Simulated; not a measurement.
# Zn2SeS (model structure): what the settings do to the optical spectrum

How far do the settings move the optical read-outs of Zn2SeS (model structure)? The structure is a model built here, which may or may not match a known phase.

Main program and level: unnamed code; DFT, PBE, plane-wave PAW, default files, scalar-relativistic, independent-particle optical response without local fields.

## Step 1: The structure

The cell holds 4 atoms: 1 Se, 2 Zn and 1 S. Cell: a = 3.993 Å, b = 3.993 Å, c = 29.613 Å, α = 90.0°, β = 90.0°, γ = 90.0°. The Se of the upper face replaced by S in a single layer of ZnSe. Vacuum lies along c. The height across the vacuum is the one that the program set for its solve, not the one typed.

## Step 2: Relaxation

Spectra hang on bond lengths, so the cell is first brought to its minimum.

This step: DFT, PBE, plane-wave PAW, default files, scalar-relativistic, relaxation.

Input file input.yaml:

```yaml
crystal:
  lattice:
    - [3.99312767, 0.0, 0.0]
    - [0.0, 3.99312767, 0.0]
    - [0.0, 0.0, 18.9900116]
  atoms:
    - { symbol: Se, position: [0.0, 0.0, 0.42346997] }
    - { symbol: Zn, position: [0.0, 0.5, 0.5] }
    - { symbol: Zn, position: [0.5, 0.0, 0.5] }
    - { symbol: S, position: [0.5, 0.5, 0.57653003] }
  periodic: [true, true, false]
kpoints:
  mp_grid: { grid: [7, 7, 1] }
scf:
  occupations: { method: fermi_dirac, width: 0.05 }
hamiltonian:
  xc: pbe
  pseudopotentials: { kind: paw }
output:
  forces: true
  stress: true
relax:
  f_tol: 0.02
  max_steps: 50
  cell: {}
```

On the command line:

```console
dft run input.yaml --threads 4 --pin off --max-ram 8192MiB --backend cpu --events-out ev --progress --plain --runs-dir out
```

Numbers of over 12 decimals in the logs are rounded to 6 here.

The program printed:

```text
[...]
F+E_penalty+E_count = -13011.45149256 eV   max|allowed force component| = 1.980e-2 eV/Å   (the final SCF, on the basis selected at the relaxed cell)
  cell:  # Å, volume = 484.6921 Å³
    - [4.045667, 0.0, 0]
    - [0.0, 4.045667, 0.0]
    - [0, 0.0, 29.613225]
  atoms:
    - { symbol: Se, position: [0, 0.0, 0.271199] }
    - { symbol: Zn, position: [0, 0.5, 0.322112] }
    - { symbol: Zn, position: [0.5, 0.0, 0.322112] }
    - { symbol: S, position: [0.5, 0.5, 0.367114] }
[key lines of the parts left out:]
SCF converged after 9 iterations
Free energy (F): -13011.451493 eV
Fermi energy:    -5.012002 eV
P = ½ c Tr σ = 0.0115 N/m
```

Wall time 11 s (4 threads of Intel Xeon Platinum 8488C (Sapphire Rapids), shared host); peak memory 0.84 GiB.

With the open boundary the program solves in a cell lengthened to 29.6 Å along the normal; volumes below are of that cell.

The steps of the relaxation:

| step | energy less that of the first step (eV) | largest force component (eV/Å) | volume (Å³) |
| --- | --- | --- | --- |
| 1 | 0.0000 | 0.8055 | 472.18 |
| 2 | -0.0691 | 0.1953 | 479.30 |
| 3 | -0.0740 | 0.0117 | 483.36 |
| 4 | -0.0741 | 0.0194 | 484.69 |
| 5* | -0.0750 | 0.0198 | 484.69 |

Relaxation steps marked * repeat the geometry before them on a plane-wave basis chosen anew for their cell, so energy and pressure can jump there.

Forces are held to the 8 operations that the run works with; a distortion that breaks them can't arise in this run.

| cell as run | before | after | change |
| --- | --- | --- | --- |
| a (Å) | 3.993 | 4.046 | +1.3 % |
| b (Å) | 3.993 | 4.046 | +1.3 % |

The atoms that moved most (Å, along periodic axes as changes of fractional coordinates times the final cell, across vacuum about the mean position):

| atom | dx | dy | dz | length |
| --- | --- | --- | --- | --- |
| S4 | 0.000 | 0.000 | -0.077 | 0.077 |
| Zn2 | 0.000 | 0.000 | 0.044 | 0.044 |
| Zn3 | 0.000 | 0.000 | 0.044 | 0.044 |
| Se1 | 0.000 | 0.000 | -0.011 | 0.011 |

The relaxed structure:

```xyz
4
Lattice="4.0457 0.0000 0.0000 0.0000 4.0457 0.0000 0.0000 0.0000 29.6132" Properties=species:S:1:pos:R:3
Se    0.0000    0.0000    8.0311
Zn    0.0000    2.0228    9.5388
Zn    2.0228    0.0000    9.5388
S     2.0228    2.0228   10.8714
```

The relaxation ends with a largest force component of 0.020 eV/Å.

## Step 3: Spectrum

The spectrum is a sum over vertical transitions between filled and empty bands at the fixed density, so many empty bands are needed.

This step: DFT, PBE, plane-wave PAW, default files, scalar-relativistic, independent-particle optical response without local fields.

Input file input.yaml:

```yaml
crystal:
  lattice:
    - [4.0456670151, 0.0, 0.0]
    - [0.0, 4.0456670151, 0.0]
    - [0.0, 0.0, 29.6132246298]
  atoms:
    - { symbol: Se, position: [0.0, 0.0, 0.2711989188] }
    - { symbol: Zn, position: [0.0, 0.5, 0.3221115148] }
    - { symbol: Zn, position: [0.5, 0.0, 0.3221115148] }
    - { symbol: S, position: [0.5, 0.5, 0.3671139347] }
  periodic: [true, true, false]
kpoints:
  mp_grid: { grid: [7, 7, 1] }
scf:
  occupations: { method: fixed }
hamiltonian:
  xc: pbe
  pseudopotentials: { kind: paw }
output:
  optics:
    e_range: [0, 20]
    de: 0.05
    sigma: 0.15
    nscf_kmesh: { grid: [12, 12, 1] }
    bands: { spectra_wanted_up_to: 20 }
```

The program printed:

```text
[...]
Crystal: 4 atoms, lattice volume = 484.692 Å³
Basis set: ecut = 420 eV, 9507 PW (Γ)
Bands: 28, of which v1, the nominal top of the filled ones, is band 23 counted from 1 (22 counted from 0)
[...]
k-points: 10 of 49
[...]
SCF 1 converged in 11 iterations: F = -13011.451629 eV  dr2 = 1.76e-12
[...]
SCF converged after 11 iterations
Free energy (F): -13011.451629 eV
[...]
Fermi energy:    -6.260320 eV
[...]
(head of the table of spectra)
# eps_inf(xx yy zz) = 2.090939 2.090939 1.864752
# eps_inf_bands = all
# eps_inf_summed_bands(xx yy zz) = 2.078206 2.078206 1.851906
# eps_inf_completed(xx yy zz) = 2.090939 2.090939 1.864752
# k_sum = mesh_cells
# eps2_relative_error = 0.0011
# eps_inf_relative_error = 0.0045
# f_sum_n_eff(xx yy zz) = 18.582301 18.582301 18.524327 of n_electrons = 46.000000
# f_sum_n_eff_momentum_only(xx yy zz) = 18.353313 18.353313 18.323370
# n_bands = 150
# n_bands_set_by = photon_energy
# valid_up_to_ev = 27.401760
# evaluated_top_ev = 77.250000
# all_electron_strengths = true
# band_completion = completed
# lanczos_steps = 5
# wanted_up_to_ev = 20.000000
# change_inside_cells = 0.0001 (estimated)
```

Run time: 85 s. Hardware: 4 threads; peak memory 2.4 GiB.

This step gave:

```
static polarisability along x                         : 2.571 Å
onset (0.5 % absorbance, or the direct gap if higher) : 2.713 eV
strongest absorbance peak                             : 6.119 eV
peak absorbance                                       : 20.81 %
least direct gap on the mesh                          : 2.421 eV
bands summed                                          : 150
spectra valid up to                                   : 27.40 eV
program's estimate of the k-sum error in Im epsilon   : 0.11 %
electrons in the f-sum                                : 18.58
```

The absorbance of the free sheet, E ∥ x or y has structure finer than the step of the table below, so its rows give means over 0.5 eV, whole bins alone (the curve runs from 0 to 20 eV). Peaks (eV: height): 4.75: 14.7, 6.10: 20.8, 7.00: 18.8.

Table of absorbance of the free sheet, E ∥ x or y by photon energy; means over each step:

| photon energy (eV) | absorbance of the free sheet, E ∥ x or y (%) |
| --- | --- |
| 2.0 | 5.3e-4 |
| 2.5 | 0.152 |
| 3.0 | 1.93 |
| 3.5 | 3.41 |
| 4.0 | 8.09 |
| 4.5 | 12.1 |
| 5.0 | 10.8 |
| 5.5 | 7.76 |
| 6.0 | 17.7 |
| 6.5 | 17.1 |
| 7.0 | 17.2 |
| 7.5 | 11.8 |
| 8.0 | 8.97 |
| 8.5 | 8.59 |
| 9.0 | 6.15 |
| 9.5 | 4.73 |
| 10.0 | 4.42 |
| 10.5 | 3.62 |
| 11.0 | 3.32 |
| 11.5 | 3.07 |
| 12.0 | 2.93 |
| 12.5 | 3.76 |
| 13.0 | 2.98 |
| 13.5 | 2.34 |
| 14.0 | 2.20 |
| 14.5 | 2.11 |
| 15.0 | 2.28 |
| 15.5 | 2.21 |
| 16.0 | 2.48 |
| 16.5 | 2.42 |
| 17.0 | 1.87 |
| 17.5 | 1.99 |
| 18.0 | 1.98 |
| 18.5 | 1.95 |
| 19.0 | 1.86 |
| 19.5 | 1.74 |

## Step 4: Settings drawn wide

A setting or two is moved away from the usual value to see whether the spectrum cares.

Edit input.yaml of step 3 so:

```diff
@@ -12,3 +12,3 @@
 kpoints:
-  mp_grid: { grid: [7, 7, 1] }
+  mp_grid: { grid: [7, 7, 1], shift: [0.5, 0.5, 0.0] }
 scf:
```

The program printed:

```text
[...]
Crystal: 4 atoms, lattice volume = 484.692 Å³
Basis set: ecut = 420 eV, 9507 PW (Γ)
Bands: 28, of which v1, the nominal top of the filled ones, is band 23 counted from 1 (22 counted from 0)
[...]
k-points: 10 of 49
[...]
SCF 1 converged in 11 iterations: F = -13011.453379 eV  dr2 = 8.48e-13
[...]
SCF converged after 11 iterations
Free energy (F): -13011.453379 eV
[...]
Fermi energy:    -6.399966 eV
[...]
(head of the table of spectra)
# eps_inf(xx yy zz) = 2.090695 2.090695 1.864619
# eps_inf_bands = all
# eps_inf_summed_bands(xx yy zz) = 2.077914 2.077914 1.851722
# eps_inf_completed(xx yy zz) = 2.090695 2.090695 1.864619
# k_sum = mesh_cells
# eps2_relative_error = 0.0011
# eps_inf_relative_error = 0.0045
# f_sum_n_eff(xx yy zz) = 18.558455 18.558455 18.499094 of n_electrons = 46.000000
# f_sum_n_eff_momentum_only(xx yy zz) = 18.338153 18.338153 18.308393
# n_bands = 149
# n_bands_set_by = photon_energy
# valid_up_to_ev = 27.195573
# evaluated_top_ev = 77.200000
# all_electron_strengths = true
# band_completion = completed
# lanczos_steps = 5
# wanted_up_to_ev = 20.000000
# change_inside_cells = 0.0001 (estimated)
```

The job ended after 85 s (4 threads; peak memory 2.4 GiB).

Read-outs, printed or worked out from the files:

```
static polarisability along x                         : 2.570 Å
onset (0.5 % absorbance, or the direct gap if higher) : 2.714 eV
bands summed                                          : 149
spectra valid up to                                   : 27.20 eV
electrons in the f-sum                                : 18.56
```

The absorbance of the free sheet has structure finer than the step of the table below, so its rows give means over 0.5 eV, whole bins alone (the curve runs from 0 to 20 eV). Peaks (eV: height): base run 4.75: 14.7, 6.10: 20.8, 7.00: 18.8; settings drawn wide 4.75: 14.7, 6.10: 20.8, 7.00: 18.8.

The runs together. The absorbance of the free sheet by photon energy; means over each step:

| photon energy (eV) | base run (%) | settings drawn wide (%) |
| --- | --- | --- |
| 2.0 | 5.3e-4 | 5.1e-4 |
| 2.5 | 0.152 | 0.151 |
| 3.0 | 1.93 | 1.93 |
| 3.5 | 3.41 | 3.40 |
| 4.0 | 8.09 | 8.08 |
| 4.5 | 12.1 | 12.1 |
| 5.0 | 10.8 | 10.8 |
| 5.5 | 7.76 | 7.76 |
| 6.0 | 17.7 | 17.6 |
| 6.5 | 17.1 | 17.1 |
| 7.0 | 17.2 | 17.2 |
| 7.5 | 11.8 | 11.8 |
| 8.0 | 8.97 | 8.98 |
| 8.5 | 8.59 | 8.59 |
| 9.0 | 6.15 | 6.15 |
| 9.5 | 4.73 | 4.74 |
| 10.0 | 4.42 | 4.42 |
| 10.5 | 3.62 | 3.62 |
| 11.0 | 3.32 | 3.31 |
| 11.5 | 3.07 | 3.07 |
| 12.0 | 2.93 | 2.93 |
| 12.5 | 3.76 | 3.76 |
| 13.0 | 2.98 | 2.98 |
| 13.5 | 2.34 | 2.34 |
| 14.0 | 2.20 | 2.20 |
| 14.5 | 2.11 | 2.11 |
| 15.0 | 2.28 | 2.28 |
| 15.5 | 2.21 | 2.21 |
| 16.0 | 2.48 | 2.48 |
| 16.5 | 2.42 | 2.42 |
| 17.0 | 1.87 | 1.87 |
| 17.5 | 1.99 | 1.99 |
| 18.0 | 1.98 | 1.98 |
| 18.5 | 1.95 | 1.95 |
| 19.0 | 1.86 | 1.86 |
| 19.5 | 1.74 | 1.74 |

The static polarisability stays at 2.57 Å, the least direct gap stays at 2.42 eV, the onset stays at 2.71 eV and the strongest peak stays at 6.12 eV, at about the same cost.

## Step 5: Biaxial strain, x +6.0 %, y +6.0 %

How does the response follow a deformation of the cell?

Edit input.yaml of step 4 so:

```diff
@@ -2,4 +2,4 @@
   lattice:
-    - [4.0456670151, 0.0, 0.0]
-    - [0.0, 4.0456670151, 0.0]
+    - [4.288407036, 0.0, 0.0]
+    - [0.0, 4.288407036, 0.0]
     - [0.0, 0.0, 29.6132246298]
@@ -12,3 +12,3 @@
 kpoints:
-  mp_grid: { grid: [7, 7, 1], shift: [0.5, 0.5, 0.0] }
+  mp_grid: { grid: [6, 6, 1] }
 scf:
```

The program printed:

```text
[...]
Crystal: 4 atoms, lattice volume = 544.600 Å³
Basis set: ecut = 420 eV, 10619 PW (Γ)
Bands: 28, of which v1, the nominal top of the filled ones, is band 23 counted from 1 (22 counted from 0)
[...]
k-points: 10 of 36
[...]
SCF 1 converged in 11 iterations: F = -13011.205129 eV  dr2 = 1.89e-12
[...]
SCF converged after 11 iterations
Free energy (F): -13011.205129 eV
[...]
Fermi energy:    -6.473438 eV
[...]
(head of the table of spectra)
# eps_inf(xx yy zz) = 2.137788 2.137788 1.857145
# eps_inf_bands = all
# eps_inf_summed_bands(xx yy zz) = 2.126157 2.126157 1.845405
# eps_inf_completed(xx yy zz) = 2.137788 2.137788 1.857145
# k_sum = mesh_cells
# eps2_relative_error = 0.0009
# eps_inf_relative_error = 0.0044
# f_sum_n_eff(xx yy zz) = 18.386795 18.386795 18.348391 of n_electrons = 46.000000
# f_sum_n_eff_momentum_only(xx yy zz) = 18.363059 18.363059 18.295143
# n_bands = 162
# n_bands_set_by = photon_energy
# valid_up_to_ev = 27.439551
# evaluated_top_ev = 76.200000
# all_electron_strengths = true
# band_completion = completed
# lanczos_steps = 5
# wanted_up_to_ev = 20.000000
# change_inside_cells = 0.0001 (estimated)
```

It took 1.7 min on 4 threads; peak memory 2.8 GiB; 6.6 min of CPU time.

Read-outs, printed or worked out from the files:

```
static polarisability along x                         : 2.681 Å
onset (0.5 % absorbance, or the direct gap if higher) : 2.516 eV
strongest absorbance peak                             : 5.989 eV
peak absorbance                                       : 18.33 %
least direct gap on the mesh                          : 1.940 eV
bands summed                                          : 162
spectra valid up to                                   : 27.44 eV
program's estimate of the k-sum error in Im epsilon   : 0.09 %
electrons in the f-sum                                : 18.39
```

The atoms keep their fractional positions in the strained cell; they aren't relaxed.

The absorbance of the free sheet has structure finer than the step of the table below, so its rows give means over 0.5 eV, whole bins alone (the curve runs from 0 to 20 eV). Peaks (eV: height): base run 4.75: 14.7, 6.10: 20.8, 7.00: 18.8; biaxial strain, x +6.0 %, y +6.0 % 4.05: 16.0, 6.00: 18.3, 6.65: 17.6.

The runs together. Absorbance of the free sheet against photon energy; means over each step:

| photon energy (eV) | base run (%) | biaxial strain, x +6.0 %, y +6.0 % (%) |
| --- | --- | --- |
| 1.5 | 0 | 3.6e-4 |
| 2.0 | 5.3e-4 | 0.0824 |
| 2.5 | 0.152 | 0.786 |
| 3.0 | 1.93 | 3.21 |
| 3.5 | 3.41 | 6.80 |
| 4.0 | 8.09 | 14.4 |
| 4.5 | 12.1 | 9.15 |
| 5.0 | 10.8 | 5.76 |
| 5.5 | 7.76 | 8.27 |
| 6.0 | 17.7 | 16.8 |
| 6.5 | 17.1 | 15.9 |
| 7.0 | 17.2 | 11.7 |
| 7.5 | 11.8 | 9.27 |
| 8.0 | 8.97 | 7.61 |
| 8.5 | 8.59 | 6.48 |
| 9.0 | 6.15 | 4.33 |
| 9.5 | 4.73 | 3.46 |
| 10.0 | 4.42 | 2.76 |
| 10.5 | 3.62 | 2.49 |
| 11.0 | 3.32 | 2.60 |
| 11.5 | 3.07 | 2.58 |
| 12.0 | 2.93 | 3.09 |
| 12.5 | 3.76 | 3.13 |
| 13.0 | 2.98 | 2.57 |
| 13.5 | 2.34 | 2.22 |
| 14.0 | 2.20 | 2.19 |
| 14.5 | 2.11 | 2.18 |
| 15.0 | 2.28 | 2.10 |
| 15.5 | 2.21 | 2.23 |
| 16.0 | 2.48 | 2.13 |
| 16.5 | 2.42 | 1.82 |
| 17.0 | 1.87 | 1.85 |
| 17.5 | 1.99 | 1.90 |
| 18.0 | 1.98 | 1.92 |
| 18.5 | 1.95 | 1.80 |
| 19.0 | 1.86 | 1.73 |
| 19.5 | 1.74 | 1.48 |

The static polarisability goes from 2.57 to 2.68 Å, the least direct gap goes from 2.42 to 1.94 eV, the onset goes from 2.71 to 2.52 eV and the strongest peak goes from 6.12 to 5.99 eV, at about the same cost.

## Step 6: Runs side by side

Times are for 4 threads of Intel Xeon Platinum 8488C (Sapphire Rapids), shared host. The runs compared:

| no. | run | least direct gap on the mesh (eV) | static polarisability along x (Å) | onset (0.5 % absorbance, or the direct gap if higher) (eV) | strongest absorbance peak (eV) | time | memory (GiB) |
| --- | --- | --- | --- | --- | --- | --- | --- |
| 1 | spectrum | 2.421 | 2.571 | 2.713 | 6.119 | 85 s | 2.4 |
| 2 | settings drawn wide | 2.421 | 2.570 | 2.714 | 6.119 | 85 s | 2.4 |
| 3 | biaxial strain, x +6.0 %, y +6.0 % | 1.940 | 2.681 | 2.516 | 5.989 | 1.7 min | 2.8 |

## Step 7: Summary of results

| Item | Value |
| --- | --- |
| static polarisability along x | 2.57 Å |
| onset (0.5 % absorbance, or the direct gap if higher) | 2.71 eV |
| strongest absorbance peak | 6.12 eV |
| peak absorbance | 20.8 % |

In words: The static polarisability moves most in “biaxial strain, x +6.0 %, y +6.0 %” (+4 %). It changes by under 1 % in “settings drawn wide”. In the base run the highest peak of the absorbance is 20.8 % of normally incident light, at 6.12 eV (E ∥ x, up to 20 eV). Across the runs of step 6 the least direct gap on the mesh runs from 1.94 eV (biaxial strain, x +6.0 %, y +6.0 %) to 2.42 eV (settings drawn wide). Excitons and phonon-assisted transitions are missing, and so are local fields; PBE gaps are as a rule too small, which pulls the onset down and the polarisability up. In the base run ε includes the program's bounded estimate of what the bands above those summed add. In the base run the cell is 29.6 Å high, and the in-plane polarisability is (ε − 1) times that height over 4π; a run in another cell uses its own height.

[Logs are printed without paths, hosts, clocks, repeated set-up lines and the standing remarks that a program may print on its own settings, such as how far it seeks lower states.]

[Hosts, paths, dates, database ids (printed as entryN), source tags and the programs' standing remarks are cut or masked in the printed files.]
